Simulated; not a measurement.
**TePb (Fm-3m): zone-centre modes against carrier density**

Aim: how far do free carriers move the optical modes of TePb (Fm-3m)?

Program: an electronic-structure code. Level of theory: DFT LDA, scalar-relativistic, plane waves, PAW; PAW set soft_1. Results are calculated unless marked as measured.

**1. The starting structure**

Symmetry: Fm-3m, No. 225, cubic system. Conventional cell: a = 6.462 Å, b = 6.462 Å, c = 6.462 Å, α = 90.00°, β = 90.00°, γ = 90.00°. Nearest to Te lie 6 Pb at 3.23 Å. Nearest to Pb lie 6 Te at 3.23 Å. Farther neighbours and most contacts between anions are not listed.

**2. Relaxation**

The cell and atoms are relaxed, since residual forces and stress would shift the frequencies.

Input file input.yaml:

```yaml
crystal:
  lattice:
    - [0.0, 3.231, 3.231]
    - [3.231, 0.0, 3.231]
    - [3.231, 3.231, 0.0]
  atoms:
    - { symbol: Te, position: [0.5, 0.5, 0.5] }
    - { symbol: Pb, position: [0.0, 0.0, 0.0] }
kpoints:
  mp_grid: { grid: [8, 8, 8] }
hamiltonian:
  xc: lda
  pseudopotentials: { kind: paw, paw: { folder: soft_1 }, xc_functional: pbe }
scf:
  occupations: { method: gaussian, width: 0.02 }
output:
  forces: true
  stress: true
  eigenvalues: true
  write_density: true
  write_potential: true
  elf: true
  volumetric_format: npy
relax:
  adjacent_minimum: "off"
  f_tol: 0.005
  max_steps: 80
  cell: { stress_tol: 0.05 }
```

Started as:

```bash
dft run input.yaml --threads 8 --pin off --max-ram 16384MiB --backend cpu --events-out ev --progress --plain --runs-dir out
```

Numbers of over 12 decimals in the logs are rounded to 6 here.

The program printed:

```text
Engine: dft, x86_64-unknown-linux-gnu
Pseudopotentials: kind: paw
Pseudopotential: Te, paw, valence charge 16, recommended cutoff 420 eV (normal), soft_1/Te.paw
Pseudopotential: Pb, paw, valence charge 14, recommended cutoff 420 eV (normal), soft_1/Pb.paw
Functional definition: SPW92
  exchange = slater_x
  correlation = pw_c
Crystal: 2 atoms, lattice volume = 67.459 Å³
Basis set: ecut = 420 eV, 1363 PW (Γ)
Bands: 19, of which v1, the nominal top of the filled ones, is band 15 counted from 1 (14 counted from 0)
Symmetry: 48 space group operations
Space group: Fm-3m (ITA 225), of the structure as read, at distance tolerance 4.1e-5 Å
k-points: 29 of 512
Non-local potential: Te, projectors of the file, l = 0: 2, l = 1: 2, l = 2: 2, l = 3: 1
Non-local potential: Pb, projectors of the file, l = 0: 2, l = 1: 2, l = 2: 2, l = 3: 1
PAW form: soft (Blöchl's): semilocal exchange-correlation on the pseudo side does not see the compensation charge
PAW frozen core: Te, regenerated for the run's functional, and the local potential with it (the file was generated under x = pbe(κ = 0.804, μ = 0.219515), c = pbe(β = 0.066725))
PAW frozen core: Pb, regenerated for the run's functional, and the local potential with it (the file was generated under x = pbe(κ = 0.804, μ = 0.219515), c = pbe(β = 0.066725))
PAW one-centre angular grid: Te, 590 points (default); XC on 64 Gauss nodes
PAW one-centre angular grid: Pb, 590 points (default); XC on 64 Gauss nodes
Initial density: superposition of atomic densities (chi_scale 0.1, normalization cell, long waves kept (reshape's long-wave potential 0.00 eV rms))
Initial wavefunctions: pseudopotential atomic-orbital guess
Functional: x = slater, c = lda
SCF iter   1: F=—  HF=-18432.541406 eV  |F-HF|=—  |Δ(HF+E_count)|=         —  Δρ=2.57e-2  dr2=1.25e0  ethr=3.10e-3  ⟨swp⟩=7.8  Hψ=3215  notcnv=0
preconditioner: auto → none  [insulator: Δε(μ)=0.960 eV  Ē_g=14.171 eV  σ=0.020 eV  W_gap=1.00  n_scr=14 (ndim 8)  ℏωp=20.2 eV  f_vac=0.000  D(μ)=0.00/eV (n_scr^D=0)  ε∞_Penn≈3.0]
SCF iter   2: F=—  HF=-18432.162859 eV  |F-HF|=—  |Δ(HF+E_count)|=   3.79e-1  Δρ=9.22e-3  dr2=1.13e-1  ethr=3.10e-3  ⟨swp⟩=4.0  Hψ=1306  notcnv=0
SCF iter   3: F=—  HF=-18432.119225 eV  |F-HF|=—  |Δ(HF+E_count)|=   4.36e-2  Δρ=2.95e-3  dr2=5.10e-3  ethr=3.78e-4  ⟨swp⟩=3.2  Hψ=1362  notcnv=0
SCF iter   4: F=—  HF=-18432.117808 eV  |F-HF|=—  |Δ(HF+E_count)|=   1.42e-3  Δρ=6.10e-4  dr2=2.28e-4  ethr=1.70e-5  ⟨swp⟩=2.9  Hψ=1070  notcnv=0
SCF iter   5: F=—  HF=-18432.117763 eV  |F-HF|=—  |Δ(HF+E_count)|=   4.53e-5  Δρ=6.39e-5  dr2=2.34e-6  ethr=7.60e-7  ⟨swp⟩=2.1  Hψ=715  notcnv=0
SCF iter   6: F=—  HF=-18432.117764 eV  |F-HF|=—  |Δ(HF+E_count)|=   1.26e-6  Δρ=1.51e-5  dr2=5.73e-8  ethr=3.33e-10  ⟨swp⟩=12.7  Hψ=5288  notcnv=0
SCF iter   7: F=-18432.117764 eV  HF=-18432.117764 eV  |F-HF|=4.27e-9  |Δ(HF+E_count)|=   4.19e-8  Δρ=3.01e-6  dr2=6.61e-9  ethr=1.91e-10  ⟨swp⟩=6.4  Hψ=3223  notcnv=0
SCF 1 converged in 7 iterations: F = -18432.117764 eV  dr2 = 6.61e-9
  greatest PAW one-centre occupation: 0.999 electrons in one spin orbital (limit 2), on the Te atom at site 0 (counted from 0), in its partial waves of l = 2
relax step   1: F+E_penalty+E_count = -18432.11776387 eV  Δ(F+E_penalty+E_count) = +0.000e0 eV  max|allowed force component| = 2.347e-29 eV/Å  Δτ_max = 0.0000 Å  P = -1.700 GPa  Ω = 67.459 Å³  (7 SCF iters, dr2 threshold 1.00e-7 eV, accepted)
Crystal: 2 atoms, lattice volume = 64.089 Å³
Basis set: ecut = 420 eV, 1243 PW (Γ)
Initial density: handed on by an earlier stage of this run
Initial wavefunctions: those handed on with the density
iter 1 solved again at ethr=2.34e-6 eV; its pass at ethr=3.10e-3 eV (dr2=7.02e-4 eV) is discarded
SCF iter   1: F=—  HF=-18432.130581 eV  |F-HF|=—  |Δ(HF+E_count)|=         —  Δρ=9.24e-4  dr2=6.57e-4  ethr=2.34e-6  ⟨swp⟩=3.0  Hψ=4363  notcnv=0
preconditioner: auto → none  [insulator: Δε(μ)=0.549 eV  Ē_g=14.804 eV  σ=0.020 eV  W_gap=1.00  n_scr=14 (ndim 8)  ℏωp=20.7 eV  f_vac=0.005  D(μ)=0.00/eV (n_scr^D=0)  ε∞_Penn≈3.0]
SCF iter   2: F=—  HF=-18432.130482 eV  |F-HF|=—  |Δ(HF+E_count)|=   9.92e-5  Δρ=4.12e-4  dr2=1.30e-4  ethr=2.19e-6  ⟨swp⟩=1.0  Hψ=551  notcnv=0
SCF iter   3: F=—  HF=-18432.130473 eV  |F-HF|=—  |Δ(HF+E_count)|=   8.47e-6  Δρ=4.35e-5  dr2=6.93e-7  ethr=4.35e-7  ⟨swp⟩=2.0  Hψ=625  notcnv=0
iter 4 did not close the SCF: its close was put off for the readings that it lacked (scf_convergence_deferred on its scf_iter line)
SCF iter   4: F=-18432.130473 eV  HF=-18432.130473 eV  |F-HF|=7.61e-9  |Δ(HF+E_count)|=   8.19e-8  Δρ=1.60e-5  dr2=7.09e-8  ethr=2.31e-9  ⟨swp⟩=2.8  Hψ=1083  notcnv=0
iter 5 did not close the SCF: its close was put off for the readings that it lacked (scf_convergence_deferred on its scf_iter line)
SCF iter   5: F=-18432.130473 eV  HF=-18432.130473 eV  |F-HF|=1.57e-9  |Δ(HF+E_count)|=   4.09e-9  Δρ=1.67e-6  dr2=1.58e-9  ethr=2.36e-10  ⟨swp⟩=2.0  Hψ=770  notcnv=0
SCF iter   6: F=-18432.130473 eV  HF=-18432.130473 eV  |F-HF|=2.18e-11  |Δ(HF+E_count)|=  6.73e-10  Δρ=2.60e-7  dr2=3.94e-11  ethr=5.27e-12  ⟨swp⟩=6.5  Hψ=3412  notcnv=0
SCF 2 converged in 6 iterations: F = -18432.130473 eV  dr2 = 3.94e-11
relax step   2: F+E_penalty+E_count = -18432.13047340 eV  Δ(F+E_penalty+E_count) = -1.271e-2 eV  max|allowed force component| = 7.941e-29 eV/Å  Δτ_max = 0.0000 Å  P = +0.674 GPa  Ω = 64.089 Å³  energy of the carried Pulay correction = +7.215e-4 eV  (6 SCF iters, dr2 threshold 2.00e-7 eV, accepted)
Crystal: 2 atoms, lattice volume = 65.012 Å³
iter 1 solved again at ethr=3.66e-7 eV; its pass at ethr=3.10e-3 eV (dr2=1.10e-4 eV) is discarded
SCF iter   1: F=—  HF=-18432.132060 eV  |F-HF|=—  |Δ(HF+E_count)|=         —  Δρ=2.63e-4  dr2=5.44e-5  ethr=3.66e-7  ⟨swp⟩=2.8  Hψ=3954  notcnv=0
preconditioner: auto → none  [insulator: Δε(μ)=0.578 eV  Ē_g=14.754 eV  σ=0.020 eV  W_gap=1.00  n_scr=14 (ndim 8)  ℏωp=20.6 eV  f_vac=0.009  D(μ)=0.00/eV (n_scr^D=0)  ε∞_Penn≈2.9]
SCF iter   2: F=—  HF=-18432.132053 eV  |F-HF|=—  |Δ(HF+E_count)|=   6.96e-6  Δρ=1.21e-4  dr2=1.13e-5  ethr=1.81e-7  ⟨swp⟩=1.0  Hψ=551  notcnv=0
iter 3 did not close the SCF: its close was put off for the readings that it lacked (scf_convergence_deferred on its scf_iter line)
SCF iter   3: F=-18432.132053 eV  HF=-18432.132053 eV  |F-HF|=7.79e-9  |Δ(HF+E_count)|=   4.36e-7  Δρ=1.30e-5  dr2=4.08e-8  ethr=3.77e-8  ⟨swp⟩=2.0  Hψ=656  notcnv=0
iter 4 did not close the SCF: its close was put off for the readings that it lacked (scf_convergence_deferred on its scf_iter line)
SCF iter   4: F=-18432.132053 eV  HF=-18432.132053 eV  |F-HF|=4.75e-9  |Δ(HF+E_count)|=   6.03e-8  Δρ=4.77e-6  dr2=8.42e-9  ethr=1.36e-10  ⟨swp⟩=2.2  Hψ=881  notcnv=0
iter 5 did not close the SCF: its close was put off for the readings that it lacked (scf_convergence_deferred on its scf_iter line)
SCF iter   5: F=-18432.132053 eV  HF=-18432.132053 eV  |F-HF|=8.80e-10  |Δ(HF+E_count)|=   1.59e-9  Δρ=1.43e-6  dr2=9.09e-10  ethr=2.81e-11  ⟨swp⟩=2.0  Hψ=827  notcnv=0
SCF iter   6: F=-18432.132053 eV  HF=-18432.132053 eV  |F-HF|=2.91e-11  |Δ(HF+E_count)|=  4.44e-10  Δρ=2.37e-7  dr2=2.71e-11  ethr=3.03e-12  ⟨swp⟩=6.0  Hψ=3097  notcnv=0
SCF 3 converged in 6 iterations: F = -18432.132053 eV  dr2 = 2.71e-11
relax step   3: F+E_penalty+E_count = -18432.13205305 eV  Δ(F+E_penalty+E_count) = -1.580e-3 eV  max|allowed force component| = 4.628e-29 eV/Å  Δτ_max = 0.0000 Å  P = -0.045 GPa  Ω = 65.012 Å³  energy of the carried Pulay correction = +5.179e-4 eV  (6 SCF iters, dr2 threshold 2.00e-7 eV, accepted)
Initial wavefunctions: pseudopotential atomic-orbital guess (no wavefunctions were taken with the density)
iter 1 solved again at ethr=2.25e-7 eV; its pass at ethr=3.10e-3 eV (dr2=6.75e-5 eV) is discarded
SCF iter   1: F=—  HF=-18432.131542 eV  |F-HF|=—  |Δ(HF+E_count)|=         —  Δρ=5.30e-5  dr2=3.26e-7  ethr=2.25e-7  ⟨swp⟩=3.4  Hψ=4875  notcnv=0
preconditioner: auto → none  [insulator: Δε(μ)=0.578 eV  Ē_g=14.755 eV  σ=0.020 eV  W_gap=1.00  n_scr=14 (ndim 8)  ℏωp=20.6 eV  f_vac=0.009  D(μ)=0.00/eV (n_scr^D=0)  ε∞_Penn≈2.9]
SCF iter   2: F=—  HF=-18432.131545 eV  |F-HF|=—  |Δ(HF+E_count)|=   2.93e-6  Δρ=2.43e-5  dr2=5.73e-8  ethr=1.09e-9  ⟨swp⟩=2.3  Hψ=985  notcnv=0
SCF iter   3: F=—  HF=-18432.131545 eV  |F-HF|=—  |Δ(HF+E_count)|=   1.71e-8  Δρ=4.64e-6  dr2=2.08e-9  ethr=1.91e-10  ⟨swp⟩=2.0  Hψ=986  notcnv=0
SCF iter   4: F=—  HF=-18432.131545 eV  |F-HF|=—  |Δ(HF+E_count)|=   1.01e-9  Δρ=5.00e-7  dr2=5.54e-11  ethr=6.92e-12  ⟨swp⟩=2.0  Hψ=775  notcnv=0
iter 5 did not close the SCF: its close was put off for the readings that it lacked (scf_convergence_deferred on its scf_iter line)
SCF iter   5: F=-18432.131545 eV  HF=-18432.131545 eV  |F-HF|=3.64e-12  |Δ(HF+E_count)|=  1.82e-11  Δρ=8.02e-8  dr2=1.49e-12  ethr=1.00e-12  ⟨swp⟩=1.0  Hψ=551  notcnv=0
SCF iter   6: F=-18432.131545 eV  HF=-18432.131545 eV  |F-HF|=0.00e0  |Δ(HF+E_count)|=  7.28e-12  Δρ=6.68e-9  dr2=1.10e-14  ethr=1.00e-12  ⟨swp⟩=5.1  Hψ=2546  notcnv=0
SCF 4 converged in 6 iterations: F = -18432.131545 eV  dr2 = 1.10e-14
relax step   4: F+E_penalty+E_count = -18432.13154490 eV  Δ(F+E_penalty+E_count) = +5.082e-4 eV  max|allowed force component| = 3.865e-29 eV/Å  Δτ_max = 0.0000 Å  P = -0.048 GPa  Ω = 65.012 Å³  stress off target by 4.79e-2 GPa  SCF on the basis re-selected at this cell (its energy is not comparable with the rows above)  (6 SCF iters)
basis re-selected at this cell: Δ(F+E_penalty+E_count) = +5.082e-4 eV, ΔP = -0.003 GPa vs the last step (what re-selecting the basis moved, of the pressure what is left beyond the Pulay correction that the steps carried, after the strain that the cell walked since its last selection, with what the two solves' SCF thresholds leave and, on support functions, any second-order correction that the steps lacked; it is no m [...]
SCF converged after 6 iterations
Free energy (F): -18432.131545 eV
Harris-Foulkes:  -18432.131545 eV  (|F-HF|=0.00e0)
Internal energy: -18432.131545 eV  (E = F + TS)
E sigma→0 (E₀):  -18432.131545 eV
Fermi energy:    9.320522 eV
--- Per-component energies (eV) ---
  E_band       = -308.072273
  E_kinetic    = 467.049150
  E_local      = -2671.319341  (includes V_loc(G=0)·N_el)
  E_nonlocal   = 381.256050
  E_hartree    = 1213.259537
  E_xc         = -327.274364
  E_vxc        = -242.489057  (∫ρ·V_xc dr)
  E_paw        = -14607.421443  (= ΣΔE_a)
  E_vpaw       = -669.088214  (= ΣTr[D̂ρ^β])
  E_aug_tail   = 0.000065  (compensation charges beyond the density's cutoff)
  E_ewald      = -2888.282217
  E_core_change = 0.601018  (= ΣΔE_core)
  E_smearing   = -0.000000  (= −TS)
  E_closure    = -0.000000  (closes the sum)
  Σ components = -18432.131545   (vs F -18432.131545, Δ=0.00e0)
--- Forces (eV/Å), atoms counted from 1 ---
  atom   1  Te     0.00000000    -0.00000000    -0.00000000
  atom   2  Pb    -0.00000000     0.00000000     0.00000000
  max |Σ_I F_I| component: 5.73e-29 eV/Å
--- Stress (GPa, compression-positive) ---
       -0.047874      -0.000000      -0.000000
       -0.000000      -0.047874      -0.000000
       -0.000000      -0.000000      -0.047874
  P = ⅓ Tr σ = -0.0479 GPa (-0.479 kbar)
--- Band table (eV; the first three rows and the last of 29) ---
  k-point 0: bands = [... 11 lower, 3.3865, 7.5677, 7.5677, 7.5677, 13.0793, 13.0793, 13.0793, 14.8097]
  k-point 1: bands = [... 11 lower, 2.9101, 7.6108, 7.6108, 7.8388, 12.2773, 12.4677, 12.4677, 14.5938]
  k-point 2: bands = [... 11 lower, 1.8584, 7.7450, 7.7450, 8.3220, 11.0661, 11.4064, 11.4064, 14.9046]
  k-point 28: bands = [... 11 lower, 0.8205, 4.9952, 4.9952, 8.6435, 10.5989, 14.2364, 14.2364, 15.9309]
--- Relaxed structure (3 steps of the walk, 3 accepted, 1 SCFs on fresh bases) ---
  F+E_penalty+E_count = -18432.13154490 eV   max|allowed force component| = 3.865e-29 eV/Å   (the final SCF, on the basis selected at the relaxed cell)
  cell:  # Å, volume = 65.0115 Å³
    - [0, 3.191441, 3.191441]
    - [3.191441, 0, 3.191441]
    - [3.191441, 3.191441, 0]
  atoms:
    - { symbol: Te, position: [0.500000, 0.500000, 0.500000] }
    - { symbol: Pb, position: [0, 0, 0] }
```

It took 4.5 s on 8 threads of Intel Xeon at 2.70GHz, shared host; peak memory 0.43 GiB; 17 s of CPU time.

Step by step:

| step | energy less that of the first step (eV) | largest force component (eV/Å) | pressure (GPa) | volume (Å³) |
| --- | --- | --- | --- | --- |
| 1 | 0.0000 | 0.0000 | -1.70 | 67.46 |
| 2 | -0.0127 | 0.0000 | 0.67 | 64.09 |
| 3 | -0.0143 | 0.0000 | -0.05 | 65.01 |
| 4* | -0.0138 | 0.0000 | -0.05 | 65.01 |

Relaxation steps marked * repeat the geometry before them on a plane-wave basis chosen anew for their cell, so energy and pressure can jump there.

Forces are held to the 48 operations that the run works with; a distortion that breaks them can't arise in this run.

| conventional cell, symmetrised | before | after | change |
| --- | --- | --- | --- |
| a (Å) | 6.462 | 6.383 | -1.2 % |
| b (Å) | 6.462 | 6.383 | -1.2 % |
| c (Å) | 6.462 | 6.383 | -1.2 % |
| volume (Å³/atom) | 33.73 | 32.51 | -3.6 % |

The relaxed structure:

```cif
data_structure
_symmetry_space_group_name_H-M 'P 1'
_symmetry_Int_Tables_number 1
_cell_length_a 4.5134
_cell_length_b 4.5134
_cell_length_c 4.5134
_cell_angle_alpha 60.000
_cell_angle_beta 60.000
_cell_angle_gamma 60.000
_cell_volume 65.01
loop_
_atom_site_label
_atom_site_type_symbol
_atom_site_fract_x
_atom_site_fract_y
_atom_site_fract_z
_atom_site_occupancy
Te1 Te 0.50000 0.50000 0.50000 1
Pb2 Pb 0.00000 0.00000 0.00000 1
```

This step gave:

```
pressure          : -0.04787 GPa
gap on the k-mesh : 0.5784 eV
volume per atom   : 32.51 Å³
```

ELF in the ac plane of the conventional cell at fractional y = 0.000, with atoms of Te and Pb within 0.2 Å of it. It is the smooth field of the valence electrons, not physical close to the nuclei.

Values, 10 rows by 16 columns, each cell a mean:
```
0.16 0.33 0.40 0.28 0.44 0.59 0.40 0.18 0.14 0.30 0.54 0.55 0.30 0.34 0.39 0.21
0.37 0.35 0.26 0.16 0.25 0.51 0.58 0.55 0.54 0.58 0.57 0.36 0.16 0.21 0.32 0.37
0.45 0.41 0.30 0.15 0.10 0.18 0.29 0.36 0.37 0.33 0.23 0.11 0.11 0.24 0.37 0.44
0.46 0.53 0.59 0.44 0.21 0.25 0.37 0.39 0.38 0.38 0.31 0.20 0.31 0.58 0.57 0.48
0.08 0.23 0.51 0.56 0.32 0.36 0.37 0.12 0.07 0.26 0.41 0.29 0.46 0.58 0.36 0.11
0.14 0.30 0.54 0.55 0.30 0.34 0.39 0.21 0.16 0.33 0.40 0.28 0.44 0.59 0.40 0.18
0.54 0.58 0.57 0.36 0.16 0.21 0.32 0.37 0.37 0.35 0.26 0.16 0.25 0.51 0.58 0.55
0.37 0.33 0.23 0.11 0.11 0.24 0.37 0.44 0.45 0.41 0.30 0.15 0.10 0.18 0.29 0.36
0.38 0.38 0.31 0.20 0.31 0.58 0.57 0.48 0.46 0.53 0.59 0.44 0.21 0.25 0.37 0.39
0.07 0.26 0.41 0.29 0.46 0.58 0.36 0.11 0.08 0.23 0.51 0.56 0.32 0.36 0.37 0.12
```
Columns run along a (6.4 Å), rows up along c (6.4 Å), edges of the conventional cell, whose origin can differ from the input's. Atoms in or near the plane, at fractional coordinates: Te at (0.50, 0.00), Te at (0.00, 0.50), Pb at (0.00, 0.00), Pb at (0.50, 0.50).

Electrostatic potential energy in the ac plane of the conventional cell at fractional y = 0.000, with atoms of Te and Pb within 0.2 Å of it. With pseudopotentials it is smooth inside the atoms' cores, unlike the true potential.

Ten even steps from '_' (-33 eV) to '@' (13 eV), each cell a mean:
```
____::##@@%%++::%%@@++::##@@%%++____
__..++%%@@@@##--::--::++%%@@@@##::__
==**%%@@@@@@@@##++==**%%@@@@@@%%##++
%%%%@@@@@@@@@@@@%%%%@@@@@@@@@@@@@@%%
@@@@@@@@@@@@@@@@@@@@@@@@@@@@@@@@@@@@
##%%@@@@@@@@@@%%####%%%%@@@@@@@@%%##
::==##@@@@@@%%++::..--##%%@@@@%%++::
**::==%%@@%%**..______--%%@@@@**::++
@@**::##@@%%==____..__..##@@%%==--@@
@@++::##@@%%++________::##@@%%++::%%
--::++%%@@@@##::____..++%%@@@@##--::
==**%%@@@@@@%%##++==**%%@@@@@@@@##++
%%@@@@@@@@@@@@@@%%%%%%@@@@@@@@@@@@%%
@@@@@@@@@@@@@@@@@@@@@@@@@@@@@@@@@@@@
##%%%%@@@@@@@@%%####%%@@@@@@@@@@%%##
..--##%%@@@@%%++::::==##@@@@@@%%++::
____--%%@@@@**::++**::==%%@@%%**..__
..__..##@@%%==--@@@@**::##@@%%==____
```
Columns run along a (6.4 Å; values clipped at the 3rd and 97th percentile), rows up along c (6.4 Å), edges of the conventional cell, whose origin can differ from the input's. Atoms in or near the plane, at fractional coordinates: Te at (0.50, 0.00), Te at (0.00, 0.50), Pb at (0.00, 0.00), Pb at (0.50, 0.50).

Valence density in the ac plane of the conventional cell at fractional y = 0.000, with atoms of Te and Pb within 0.2 Å of it. It is the smooth field of the valence electrons, not physical close to the nuclei.

Ten steps, logarithmic in the rise over the least value, from '_' (0 e/Å³) to '@' (16 e/Å³), each cell a mean:
```
####==::....--**%%@@##==::....--**##
**++--..__..::==****++--......::==**
----..______..::----::::..____..::--
....__________....::....________....
....____________......__________....
::::..________..::::::..______....::
==--::..____..--==++==::..__..::--==
%%**--::....--++####**==::....::++##
@@%%==::....--**##%%##++::..::--**@@
@@##==::....--**######==::....--**%%
**++--......::==****++--..__..::==**
--::::..____..::------..______..::--
::....________........__________....
....__________........____________..
::::..______....::::::..________..::
++==::..__..::--====--::..____..--==
##**==::....::++##%%**--::....--++##
%%##++::..::--**@@@@%%==::....--**##
```
Columns run along a (6.4 Å), rows up along c (6.4 Å), edges of the conventional cell, whose origin can differ from the input's. Atoms in or near the plane, at fractional coordinates: Te at (0.50, 0.00), Te at (0.00, 0.50), Pb at (0.00, 0.00), Pb at (0.50, 0.50).

In this step the volume went from 33.73 to 32.51 Å³/atom.

**3. Bringing the structure to rest**

The relaxation is repeated from its end, on the mesh and smearing that suit the cell and gap now reached.

input.yaml, the sections that differ from step 2:

```yaml
crystal:
  lattice:
    - [0.0, 3.191440838, 3.191440838]
    - [3.191440838, 0.0, 3.191440838]
    - [3.191440838, 3.191440838, 0.0]
  atoms:
    - { symbol: Te, position: [0.5, 0.5, 0.5] }
    - { symbol: Pb, position: [0.0, 0.0, 0.0] }
kpoints:
  mp_grid: { grid: [10, 10, 10] }
# hamiltonian, scf, output, relax: as in step 2
```

The program printed:

```text
[...]
Crystal: 2 atoms, lattice volume = 65.012 Å³
Basis set: ecut = 420 eV, 1243 PW (Γ)
Bands: 19, of which v1, the nominal top of the filled ones, is band 15 counted from 1 (14 counted from 0)
Symmetry: 48 space group operations
[...]
k-points: 47 of 1000
[...]
k-point 46: bands = [... 11 lower, 0.9085, 4.7593, 5.2886, 8.2142, 11.1645, 13.6770, 14.8035, 15.4389]
--- Relaxed structure (2 steps of the walk, 2 accepted, 1 SCFs on fresh bases) ---
[...]
cell:  # Å, volume = 64.8989 Å³
    - [0, 3.189597, 3.189597]
    - [3.189597, 0, 3.189597]
    - [3.189597, 3.189597, 0]
  atoms:
    - { symbol: Te, position: [0.500000, 0.500000, 0.500000] }
    - { symbol: Pb, position: [0, 0, 0] }
[key lines of the parts left out:]
SCF converged after 7 iterations
Free energy (F): -18432.131847 eV
Fermi energy:    9.348021 eV
P = ⅓ Tr σ = 0.0259 GPa (0.259 kbar)
```

The job ended after 3.8 s (8 threads; peak memory 0.45 GiB; 18 s of CPU time).

Little changed from the start: no atom moved by 0.005 Å and no cell edge by 0.1 %.

This step gave:

| Item | Value |
| --- | --- |
| pressure | 0.02589 GPa |
| gap on the k-mesh | 0.5748 eV |
| volume per atom | 32.45 Å³ |

In this step the volume went from 32.51 to 32.45 Å³/atom.

[end of part 1 of 2]

[Logs are printed without paths, hosts, clocks, repeated set-up lines and the standing remarks that a program may print on its own settings, such as how far it seeks lower states.]

[Hosts, paths, dates, database ids (printed as entryN), source tags and the programs' standing remarks are cut or masked in the printed files.]
